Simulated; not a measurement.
# Bands, cutoff and cost in G0W0 for LaNbO4 (C2/c)

Wanted: a G0W0 gap for LaNbO4 (C2/c) that is converged in bands and cutoff, or an estimate of the limit.

Method: G0W0 on LDA, plane waves, PAW.

### Step 1. Starting point

The structure is monoclinic, space group C2/c (No. 15). Conventional cell: a = 7.342 Å, b = 11.519 Å, c = 5.201 Å, α = 90.00°, β = 130.91°, γ = 90.00°. La has 8 O at 2.45 to 2.55 Å nearest. Nearest to Nb lie 4 O at 1.85 to 1.91 Å. Nearest to O lie 1 Nb at 1.85 Å and 2 La at 2.45 to 2.52 Å. Nearest to O lie 2 Nb at 1.91 to 2.50 Å and 2 La at 2.49 to 2.55 Å. Farther neighbours and most contacts between anions are not listed.

Geometry: measured cell, ions relaxed with LDA. The runs that relaxed it are not among those shown. Spin-orbit coupling is left out unless a step names it. The default PAW set here is soft_2. Its files were made with PBE.

### Step 2. 125 empty bands, screening to 48 eV

Now the one-shot GW correction: screening in the RPA, then the self-energy of the levels asked for.

The input, input.yaml:

```yaml
crystal:
  lattice:
    - [3.6708003299, -5.7595, 0.0]
    - [3.6708003299, 5.7595, 0.0]
    - [-3.4059400324, 0.0, 3.931042379]
  atoms:
    - { symbol: La, position: [0.6299844719, 0.3700155281, 0.25] }
    - { symbol: La, position: [0.3700155281, 0.6299844719, 0.75] }
    - { symbol: Nb, position: [0.1021045416, 0.8978954584, 0.25] }
    - { symbol: Nb, position: [0.8978954584, 0.1021045416, 0.75] }
    - { symbol: O, position: [0.0552478889, 0.6492337013, 0.3415243402] }
    - { symbol: O, position: [0.3507662987, 0.9447521111, 0.1584756598] }
    - { symbol: O, position: [0.9447521111, 0.3507662987, 0.6584756598] }
    - { symbol: O, position: [0.6492337013, 0.0552478889, 0.8415243402] }
    - { symbol: O, position: [0.7953590848, 0.7316029856, 0.8130016407] }
    - { symbol: O, position: [0.2683970144, 0.2046409152, 0.6869983593] }
    - { symbol: O, position: [0.2046409152, 0.2683970144, 0.1869983593] }
    - { symbol: O, position: [0.7316029856, 0.7953590848, 0.3130016407] }
kpoints:
  mp_grid: { grid: [4, 4, 4] }
hamiltonian:
  xc: lda
scf:
  occupations: { method: fixed }
gw:
  n_empty_bands: 125
  ecut_chi: 48
  qp_bands: [v4, c4]
  qp_kpoints: band_edges
  screening: { model: contour_deformation }
```

Started as:

```sh
$ dft run input.yaml --threads 24 --pin off --max-ram 82944MiB --backend cuda --events-out ev --progress --plain --runs-dir out --devices 1 --max-vram 78GiB
```

Numbers of over 12 decimals in the logs are rounded to 6 here.

The log of the run:

```text
GPUs: using 1 of 1 available (devices: 1).
Engine: dft, aarch64-unknown-linux-gnu
Pseudopotentials: kind: paw
Pseudopotential: La, paw, valence charge 11, recommended cutoff 420 eV (normal), La.paw
Pseudopotential: Nb, paw, valence charge 13, recommended cutoff 420 eV (normal), Nb.paw
Pseudopotential: O, paw, valence charge 6, recommended cutoff 420 eV (normal), O.paw
Functional definition: SPW92
  exchange = slater_x
  correlation = pw_c
[...]
Crystal: 12 atoms, lattice volume = 166.220 Å³
Basis set: ecut = 420 eV, 3257 PW (Γ)
Bands: 60, of which v1, the nominal top of the filled ones, is band 48 counted from 1 (47 counted from 0)
Symmetry: 4 space group operations
Space group: C2/c (ITA 15), of the structure as read, at distance tolerance 5.5e-5 Å
k-points: 24 of 64
Non-local potential: La, projectors of the file, l = 0: 3, l = 1: 2, l = 2: 2, l = 3: 3
Non-local potential: Nb, projectors of the file, l = 0: 3, l = 1: 2, l = 2: 2, l = 3: 1
Non-local potential: O, projectors of the file, l = 0: 2, l = 1: 2, l = 2: 1
PAW form: soft (Blöchl's): semilocal exchange-correlation on the pseudo side does not see the compensation charge
PAW frozen core: La, regenerated for the run's functional, and the local potential with it (the file was generated under x = pbe(κ = 0.804, μ = 0.219515), c = pbe(β = 0.066725))
PAW frozen core: Nb, regenerated for the run's functional, and the local potential with it (the file was generated under x = pbe(κ = 0.804, μ = 0.219515), c = pbe(β = 0.066725))
PAW frozen core: O, regenerated for the run's functional, and the local potential with it (the file was generated under x = pbe(κ = 0.804, μ = 0.219515), c = pbe(β = 0.066725))
PAW one-centre angular grid: La, 590 points (default); XC on 64 Gauss nodes
PAW one-centre angular grid: Nb, 590 points (default); XC on 64 Gauss nodes
PAW one-centre angular grid: O, 110 points (default); XC on 64 Gauss nodes
Initial density: superposition of atomic densities (neutral atoms: chi_scale 0, normalization atom), corrected by the library's trained network
Initial wavefunctions: pseudopotential atomic-orbital guess
[...]
Functional: x = slater, c = lda
SCF iter   1: F=—  HF=-25497.947280 eV  |F-HF|=—  |Δ(HF+E_count)|=         —  Δρ=1.75e-2  dr2=4.76e-1  ethr=1.77e-3  ⟨swp⟩=4.6  Hψ=4884  notcnv=0  defer=232
preconditioner: auto → Resta (q_TF=auto, 2.490 Å⁻¹)  ε∞=5.9  [insulator: Δε(μ)=3.434 eV  Ē_g=11.340 eV  n_scr=36 (ndim 8)  ℏωp=25.1 eV  f_vac=0.028  ε∞_Penn≈5.9]
SCF iter   2: F=—  HF=-25497.853906 eV  |F-HF|=—  |Δ(HF+E_count)|=   9.34e-2  Δρ=6.66e-3  dr2=5.11e-2  ethr=4.96e-4  ⟨swp⟩=2.6  Hψ=2607  notcnv=0  defer=234
SCF iter   3: F=—  HF=-25497.843968 eV  |F-HF|=—  |Δ(HF+E_count)|=   9.94e-3  Δρ=2.49e-3  dr2=6.35e-3  ethr=5.33e-5  ⟨swp⟩=2.2  Hψ=1876  notcnv=0  defer=240
SCF iter   4: F=—  HF=-25497.842634 eV  |F-HF|=—  |Δ(HF+E_count)|=   1.33e-3  Δρ=7.57e-4  dr2=9.43e-4  ethr=6.61e-6  ⟨swp⟩=2.9  Hψ=1902  notcnv=0  defer=240
SCF iter   5: F=—  HF=-25497.842488 eV  |F-HF|=—  |Δ(HF+E_count)|=   1.46e-4  Δρ=3.09e-4  dr2=1.60e-4  ethr=9.82e-7  ⟨swp⟩=2.0  Hψ=1963  notcnv=0  defer=240
SCF iter   6: F=—  HF=-25497.842471 eV  |F-HF|=—  |Δ(HF+E_count)|=   1.71e-5  Δρ=8.41e-5  dr2=1.38e-5  ethr=1.67e-7  ⟨swp⟩=2.0  Hψ=1773  notcnv=0  defer=224
SCF iter   7: F=—  HF=-25497.842474 eV  |F-HF|=—  |Δ(HF+E_count)|=   2.98e-6  Δρ=1.50e-5  dr2=5.41e-7  ethr=1.44e-8  ⟨swp⟩=2.8  Hψ=2607  notcnv=0  defer=215
SCF iter   8: F=-25497.842474 eV  HF=-25497.842474 eV  |F-HF|=5.88e-9  |Δ(HF+E_count)|=   2.03e-7  Δρ=2.93e-6  dr2=2.04e-8  ethr=1.04e-10  ⟨swp⟩=14.6  Hψ=6424  notcnv=0
SCF 1 converged in 8 iterations: F = -25497.842474 eV  dr2 = 2.04e-8
  greatest PAW one-centre occupation: 0.997 electrons in one spin orbital (limit 2), on the Nb atom at site 2 (counted from 0), in its partial waves of l = 0
[...]
NSCF: frozen V_eff on 24 k-points, pencils in batches of 32, up to order 240
[...]
SCF converged after 8 iterations
[...]
16    52     13.2061   -15.1839    -5.3174   -23.2827  0.7771    16.1345    15.9874  root ?
    17    45      7.9831   -25.3604     4.7879   -20.5522  0.7549     7.9628     7.9628  root
    17    46      8.2107   -25.5439     4.7455   -20.7967  0.7575     8.2090     8.2090  root
    17    47      8.2357   -25.3214     4.8208   -20.4603  0.7532     8.1954     8.1954  root
    17    48      8.3963   -25.6426     4.7284   -20.9222  0.7582     8.4044     8.4044  root
    17    49     12.5794   -13.3283    -4.5011   -19.9034  0.7896    14.7142    14.6534  root
    17    50     12.7953   -14.3667    -4.7574   -21.4741  0.7823    15.2347    15.1453  root
    17    51     12.8948   -14.5577    -5.1440   -22.3343  0.7824    15.6488    15.5274  root ?
    17    52     13.1393   -14.1005    -4.8242   -21.3069  0.7850    15.6121    15.5215  root
    18    45      8.0114   -25.4049     4.7257   -20.6610  0.7556     7.9932     7.9932  root
    18    46      8.1430   -25.4394     4.7892   -20.6753  0.7545     8.1682     8.1682  root
    18    47      8.3836   -25.4118     4.7467   -20.6579  0.7561     8.3764     8.3764  root
    18    48      8.5775   -25.8102     4.7854   -21.0335  0.7570     8.5862     8.5862  root
    18    49     12.4613   -12.1360    -4.5493   -18.6703  0.7995    14.4973    14.4463  root
    18    50     12.7276   -14.4592    -4.7311   -21.5324  0.7822    15.1570    15.0696  root
    18    51     12.8748   -13.5949    -4.7476   -20.5039  0.7844    15.1096    15.0362  root
    18    52     13.2614   -13.6502    -4.9879   -20.9184  0.7837    15.6286    15.5417  root
    19    45      7.9798   -25.1738     4.7565   -20.3743  0.7541     7.9368     7.9368  root
    19    46      8.1378   -25.3842     4.7450   -20.6284  0.7552     8.1270     8.1270  root
    19    47      8.2848   -25.5499     4.7693   -20.7609  0.7564     8.2652     8.2652  root
    19    48      8.4261   -25.6043     4.7682   -20.8390  0.7582     8.4290     8.4290  root
    19    49     12.5353   -13.5838    -4.5776   -20.3376  0.7888    14.7796    14.7114  root
    19    50     12.7918   -14.0572    -4.8517   -21.2745  0.7838    15.2479    15.1574  root
    19    51     12.9049   -14.0886    -4.8021   -21.2271  0.7843    15.3287    15.2413  root
    19    52     13.1663   -14.4943    -5.2195   -22.3454  0.7821    15.9210    15.7980  root ?
    20    45      8.0628   -25.1781     4.7760   -20.3684  0.7539     8.0292     8.0292  root
    20    46      8.0628   -25.1781     4.7760   -20.3684  0.7539     8.0292     8.0292  root
[...]
20    51     13.0807   -15.3210    -5.3063   -23.4554  0.7778    16.0580    15.9088  root ?
    20    52     13.0807   -15.3210    -5.3063   -23.4554  0.7778    16.0580    15.9088  root ?
[...]
21    52     13.2007   -15.6413    -6.1992   -25.2573  0.7773    16.8874    16.6175  root ?
[...]
22    51     12.7799   -13.9913    -4.8308   -21.1327  0.7834    15.1768    15.0906  root
    22    52     13.1280   -13.7329    -4.8893   -20.9991  0.7877    15.5944    15.5049  root
    23    45      8.1825   -25.4169     4.8219   -20.5721  0.7531     8.1595     8.1596  root
    23    46      8.1825   -25.4169     4.8219   -20.5721  0.7531     8.1595     8.1596  root
    23    47      8.2901   -25.4997     4.6759   -20.8313  0.7584     8.2975     8.2975  root
    23    48      8.2901   -25.4997     4.6759   -20.8313  0.7584     8.2975     8.2975  root
    23    49     12.5688   -13.3739    -4.5091   -19.9654  0.7891    14.7126    14.6512  root
    23    50     12.5688   -13.3739    -4.5091   -19.9654  0.7891    14.7126    14.6512  root
    23    51     13.1124   -15.2632    -5.2440   -23.2763  0.7777    16.0228    15.8814  root ?
    23    52     13.1124   -15.2632    -5.2440   -23.2763  0.7777    16.0228    15.8814  root ?
```

Wall time 11 s (1 × NVIDIA GB200 (shared by 2 runs) with 24 threads of Arm Neoverse V2, shared host); peak memory 1.5 GiB; 40 s of CPU time.

Reading the cycles: dr2 is the Hartree energy of the density residual (eV), the measure of convergence; HF is the Harris–Foulkes estimate of the energy, which meets the free energy F at convergence.

Numbers from this step:

```yaml
bands_summed: 173
rpa_eps_infinity_on_this_mesh_eigenvalues: 4.545, 4.652, 5.067
plane_waves_in_the_screening_matrix: 117
q_points_in_the_mesh: 64
g0w0_gap_on_the_mesh: 5.530 eV
k_of_the_valence_top: 0, 0, 0
k_of_the_conduction_bottom: -0.5, -0.5, 0
starting_gap_on_the_mesh: 3.660 eV
z_at_the_valence_top: 0.7572
z_at_the_conduction_bottom: 0.8037
least_direct_g0w0_gap_on_the_computed_points: 5.673 eV
```

The gap on the mesh goes from 3.66 eV to 5.53 eV, a correction of +1.87 eV. Between the two edge states, bare exchange in place of the xc potential would open the gap by 11.09 eV, and correlation takes back 9.22 eV.

### Step 3. 355 empty bands, screening to 96 eV

Bands and screening cutoff are moved together, since each hides the error of the other.

input.yaml, as its differences from that of step 2:

```diff
@@ -25,4 +25,4 @@
 gw:
-  n_empty_bands: 125
-  ecut_chi: 48
+  n_empty_bands: 355
+  ecut_chi: 96
   qp_bands: [v4, c4]
```

The log of the run:

```text
GPUs: using 1 of 1 available (devices: 1).
[...]
Crystal: 12 atoms, lattice volume = 166.220 Å³
Basis set: ecut = 420 eV, 3257 PW (Γ)
Bands: 60, of which v1, the nominal top of the filled ones, is band 48 counted from 1 (47 counted from 0)
Symmetry: 4 space group operations
[...]
k-points: 24 of 64
[...]
SCF iter   1: F=—  HF=-25497.947280 eV  |F-HF|=—  |Δ(HF+E_count)|=         —  Δρ=1.75e-2  dr2=4.76e-1  ethr=1.77e-3  ⟨swp⟩=4.6  Hψ=4884  notcnv=0  defer=232
[...]
SCF iter   8: F=-25497.842474 eV  HF=-25497.842474 eV  |F-HF|=5.88e-9  |Δ(HF+E_count)|=   2.03e-7  Δρ=2.93e-6  dr2=2.04e-8  ethr=1.04e-10  ⟨swp⟩=14.6  Hψ=6424  notcnv=0
SCF 1 converged in 8 iterations: F = -25497.842474 eV  dr2 = 2.04e-8
[...]
NSCF: frozen V_eff on 24 k-points, pencils in batches of 32, up to order 240
[...]
SCF converged after 8 iterations
[...]
16    52     13.2061   -15.1839    -5.7939   -23.2827  0.7697    15.6038    15.5110  root
    17    45      7.9831   -25.3604     4.5477   -20.5522  0.7468     7.7216     7.7226  root
    17    46      8.2107   -25.5439     4.5038   -20.7967  0.7491     7.9665     7.9673  root
    17    47      8.2357   -25.3214     4.5915   -20.4603  0.7447     7.9650     7.9660  root
    17    48      8.3963   -25.6426     4.4848   -20.9222  0.7494     8.1600     8.1607  root
    17    49     12.5794   -13.3283    -4.9594   -19.9034  0.7826    14.2296    14.1951  root
    17    50     12.7953   -14.3667    -5.2190   -21.4741  0.7748    14.7370    14.6837  root
    17    51     12.8948   -14.5577    -5.6177   -22.3343  0.7753    15.1287    15.0537  root
[...]
21    52     13.2007   -15.6413    -6.6733   -25.2573  0.7709    16.3234    16.1435  root ?
[...]
23    49     12.5688   -13.3739    -4.9696   -19.9654  0.7821    14.2255    14.1907  root
    23    50     12.5688   -13.3739    -4.9696   -19.9654  0.7821    14.2255    14.1907  root
    23    51     13.1124   -15.2632    -5.7215   -23.2763  0.7702    15.4931    15.4039  root
    23    52     13.1124   -15.2632    -5.7215   -23.2763  0.7702    15.4931    15.4039  root
```

Wall time 21 s (1 × NVIDIA GB200 (shared by 2 runs) with 24 threads); peak memory 2.3 GiB.

This step gave:

```yaml
bands_summed: 403
rpa_eps_infinity_on_this_mesh_eigenvalues: 4.502, 4.616, 5.023
plane_waves_in_the_screening_matrix: 357
q_points_in_the_mesh: 64
g0w0_gap_on_the_mesh: 5.310 eV
k_of_the_valence_top: 0, 0, 0
k_of_the_conduction_bottom: -0.5, -0.5, 0
starting_gap_on_the_mesh: 3.660 eV
z_at_the_valence_top: 0.7482
z_at_the_conduction_bottom: 0.7980
least_direct_g0w0_gap_on_the_computed_points: 5.456 eV
```

Against the run with 4×4×4 mesh, 125 empty bands, screening to 48 eV, the gap moves by −0.22 eV.

### Step 4. 763 empty bands, screening to 160 eV

input.yaml, as its differences from that of step 3:

```diff
@@ -25,4 +25,4 @@
 gw:
-  n_empty_bands: 355
-  ecut_chi: 96
+  n_empty_bands: 763
+  ecut_chi: 160.0
   qp_bands: [v4, c4]
```

The log of the run:

```text
GPUs: using 1 of 1 available (devices: 1).
[...]
Crystal: 12 atoms, lattice volume = 166.220 Å³
Basis set: ecut = 420 eV, 3257 PW (Γ)
Bands: 60, of which v1, the nominal top of the filled ones, is band 48 counted from 1 (47 counted from 0)
Symmetry: 4 space group operations
[...]
k-points: 24 of 64
[...]
17    51     12.8948   -14.5577    -5.8491   -22.3343  0.7718    14.8807    14.8223  root
[...]
21    52     13.2007   -15.6413    -6.8850   -25.2573  0.7675    16.0822    15.9317  root ?
[...]
23    49     12.5688   -13.3739    -5.1997   -19.9654  0.7788    13.9857    13.9606  root
    23    50     12.5688   -13.3739    -5.1997   -19.9654  0.7788    13.9857    13.9606  root
    23    51     13.1124   -15.2632    -5.9612   -23.2763  0.7664    15.2340    15.1643  root
    23    52     13.1124   -15.2632    -5.9612   -23.2763  0.7664    15.2340    15.1643  root
[key lines of the parts left out:]
SCF converged after 8 iterations
```

Elapsed: 61 s, on 1 × NVIDIA GB200 (shared by 2 runs) with 24 threads; peak memory 4.4 GiB.

Numbers from this step:

| Property | Result |
| --- | --- |
| bands summed | 811 |
| RPA ε∞ on this mesh (eigenvalues) | 4.487, 4.595, 4.996 |
| plane waves in the screening matrix | 749 |
| G0W0 gap on the mesh | 5.364 eV |
| k of the valence top | 0, 0, 0 |
| k of the conduction bottom | -0.5, -0.5, 0 |
| starting gap on the mesh | 3.660 eV |
| least direct G0W0 gap on the computed points | 5.509 eV |

Against the run with 4×4×4 mesh, 355 empty bands, screening to 96 eV, the gap moves by +0.05 eV.

### Step 5. Changing the k mesh: 2×2×2 mesh, 355 empty bands, screening to 96 eV

Only the mesh changes. It samples the long-range screening, which converges on its own terms. Bands and cutoff differ from the step before, so it is read against an earlier run that matches them.

input.yaml, as its differences from that of step 4:

```diff
@@ -19,3 +19,3 @@
 kpoints:
-  mp_grid: { grid: [4, 4, 4] }
+  mp_grid: { grid: [2, 2, 2] }
 hamiltonian:
@@ -25,4 +25,4 @@
 gw:
-  n_empty_bands: 763
-  ecut_chi: 160.0
+  n_empty_bands: 355
+  ecut_chi: 96
   qp_bands: [v4, c4]
```

The log of the run:

```text
GPUs: using 1 of 1 available (devices: 1).
[...]
Crystal: 12 atoms, lattice volume = 166.220 Å³
Basis set: ecut = 420 eV, 3257 PW (Γ)
Bands: 60, of which v1, the nominal top of the filled ones, is band 48 counted from 1 (47 counted from 0)
Symmetry: 4 space group operations
[...]
k-points: 6 of 8
[...]
0    52     13.1951   -13.6949    -5.5800   -21.0283  0.7727    14.9985    14.9485  root
[...]
4    52     13.2012   -15.5970    -6.7281   -25.2569  0.7700    16.3174    16.1329  root ?
[...]
5    49     12.5685   -13.3040    -5.0438   -19.9648  0.7807    14.2211    14.1856  root
     5    50     12.5685   -13.3040    -5.0438   -19.9648  0.7807    14.2211    14.1856  root
     5    51     13.1125   -15.2251    -5.7638   -23.2735  0.7694    15.4877    15.3972  root
     5    52     13.1125   -15.2251    -5.7638   -23.2735  0.7694    15.4877    15.3972  root
[key lines of the parts left out:]
SCF converged after 8 iterations
```

The job ended after 2.8 s (1 × NVIDIA GB200 (shared by 2 runs) with 24 threads; peak memory 1.4 GiB; 8.7 s of CPU time).

This step gave:

```
bands summed                                 : 403
RPA ε∞ on this mesh (eigenvalues)            : 4.530, 4.647, 5.090
plane waves in the screening matrix          : 357
G0W0 gap on the mesh                         : 5.311 eV
k of the valence top                         : 0, 0, 0
k of the conduction bottom                   : -0.5, -0.5, 0
starting gap on the mesh                     : 3.657 eV
least direct G0W0 gap on the computed points : 5.462 eV
```

Against the run with 4×4×4 mesh, 355 empty bands, screening to 96 eV, the gap moves by +0.0005 eV.

(Part 1 of 2 ends here.)

[Paths, hosts, dates, memory and timing lines, banners, echoed tables and standing remarks are left out of the program output.]

[Logs are printed without paths, hosts, clocks, repeated set-up lines and the standing remarks that a program may print on its own settings, such as how far it seeks lower states.]

[Runs of the session that timed out or met a known fault of the program may be left out.]

[Cells called generated may have been cut or substituted from an entry of the Crystallography Open Database or the Materials Project.]

[Hosts, paths, dates, database ids (printed as entryN), source tags and the programs' standing remarks are cut or masked in the printed files.]
